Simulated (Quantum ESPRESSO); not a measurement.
# Calculated records

```json
{"subject": "Cr2HgS4: which magnetic order is lowest", "lattice_ang": [[0.0, 5.1502, 5.1502], [5.1502, 0.0, 5.1502], [5.1502, 5.1502, 0.0]], "atoms": [["Cr", 0.125, 0.125, 0.125], ["Cr", 0.625, 0.125, 0.125], ["Cr", 0.125, 0.125, 0.625], ["Cr", 0.125, 0.625, 0.125], ["Hg", 0.5, 0.5, 0.5], ["Hg", 0.75, 0.75, 0.75], ["S", 0.8909, 0.3272, 0.8909], ["S", 0.3591, 0.3591, 0.9228], ["S", 0.3591, 0.3591, 0.3591], ["S", 0.9228, 0.3591, 0.3591], ["S", 0.8909, 0.8909, 0.8909], ["S", 0.3272, 0.8909, 0.8909], ["S", 0.3591, 0.9228, 0.3591], ["S", 0.8909, 0.8909, 0.3272]], "method": "PBE with U = 3.5 eV on Cr d (ortho-atomic projectors); plane waves with GBRV 1.5 PBE potentials, no spin-orbit coupling (and 1 further level or step)", "program": "Quantum ESPRESSO 7.5", "settings_of_one_run": "GBRV 1.5 PBE, cutoff 544.23 eV, 6×6×6 k-mesh, 88 bands, fermi-dirac occupations, smearing width 0.1 eV, collinear spin, SCF threshold 2.80e-8, Hubbard form dudarev, Hubbard projectors ortho-atomic, mesh matched on, starting moments on Cr, summing to 12 μB", "cost": "3 runs, 45 min in all on 4 MPI ranks of Intel Xeon at 2.70GHz, shared host (the runs of this entry)", "notes": "The run is spin-polarised, with a total moment of 12.00 μB a cell (absolute 15.09).", "results": {"lowest_state_found": "ferromagnetic (from ferro ++++)", "largest_site_moment": "2.97 μB", "next_state_with_moments": "ferrimagnetic, 46.1 meV a seeded atom higher"}}
```

[Logs and program files are shortened in this print: banners, set-up blocks, solver, clock and traceback lines can be left out without a mark of their own.]

[Logs are printed without paths, hosts, clocks, repeated set-up lines and the standing remarks that a program may print on its own settings, such as how far it seeks lower states.]

[Hosts, paths, dates, database ids (printed as entryN), source tags and the programs' standing remarks are cut or masked in the printed files.]

[Where a cell is said to come from a database of computed structures, the database is the Materials Project.]
